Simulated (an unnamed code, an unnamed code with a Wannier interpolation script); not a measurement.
Planning a run of the unnamed code on CaMoO4 (I4_1/a). The input:

```yaml
crystal:
  lattice:
    - [-2.6118, 2.6118, 5.71425]
    - [2.6118, -2.6118, 5.71425]
    - [2.6118, 2.6118, -5.71425]
  atoms:
    - { symbol: Ca, position: [0.75, 0.25, 0.5] }
    - { symbol: Ca, position: [0.0, 0.0, 0.0] }
    - { symbol: Mo, position: [0.25, 0.75, 0.5] }
    - { symbol: Mo, position: [0.5, 0.5, 0.0] }
    - { symbol: O, position: [0.57776, 0.98246, 0.89142] }
    - { symbol: O, position: [0.73246, 0.34104, 0.9047] }
    - { symbol: O, position: [0.09104, 0.68634, 0.10858] }
    - { symbol: O, position: [0.43634, 0.82776, 0.0953] }
    - { symbol: O, position: [0.17224, 0.26754, 0.60858] }
    - { symbol: O, position: [0.01754, 0.90896, 0.5953] }
    - { symbol: O, position: [0.65896, 0.56366, 0.39142] }
    - { symbol: O, position: [0.31366, 0.42224, 0.4047] }
kpoints:
  mp_grid: { grid: [4, 4, 4] }
  band_path:
    path:
      - [[0.0, 0.0, 0.0], [0.0, 0.0, 0.5], [0.25, 0.25, 0.25], [0.0, 0.5, 0.0], [0.0, 0.0, 0.0], [0.5, 0.5, -0.5], [0.30222776, 0.69777224, -0.30222776]]
      - [[-0.30222776, 0.30222776, 0.30222776], [0.0, 0.0, 0.0]]
      - [[0.0, 0.0, 0.5], [-0.10445551, 0.10445551, 0.5]]
      - [[0.5, 0.5, -0.10445551], [0.5, 0.5, -0.5]]
    npoints: 10
hamiltonian:
  xc: lda
scf:
  occupations: { method: fermi_dirac, width: 0.02 }
  n_extra_bands: 16
magnetization:
  noncollinear: true
  spin_orbit: true
output:
  eigenvalues: true
```

```sh
dft run input.yaml --threads 3 --pin off --max-ram 92160MiB --backend cuda --events-out ev --progress --plain --runs-dir out --devices 1 --max-vram 13GiB  # rebuilt from the run's record
```

Q: Estimate wall time and host memory on 1 × NVIDIA H100 80GB HBM3 (shared by 6 runs) with 3 threads of AMD EPYC 7R13 (Zen 3), shared host.

It took 18 s; on shared hardware allow 9.2 s to 37 s. Peak host memory was 2.1 GiB. The sizes that set the cost: 3067 plane waves a state, 14 irreducible k points and 10 SCF cycles.

[Paths, hosts, dates, memory and timing lines, banners, echoed tables and standing remarks are left out of the program output.]

[Logs are printed without paths, hosts, clocks, repeated set-up lines and the standing remarks that a program may print on its own settings, such as how far it seeks lower states.]

[Runs of the session that timed out or met a known fault of the program may be left out.]

[Hosts, paths, dates, database ids (printed as entryN), source tags and the programs' standing remarks are cut or masked in the printed files.]
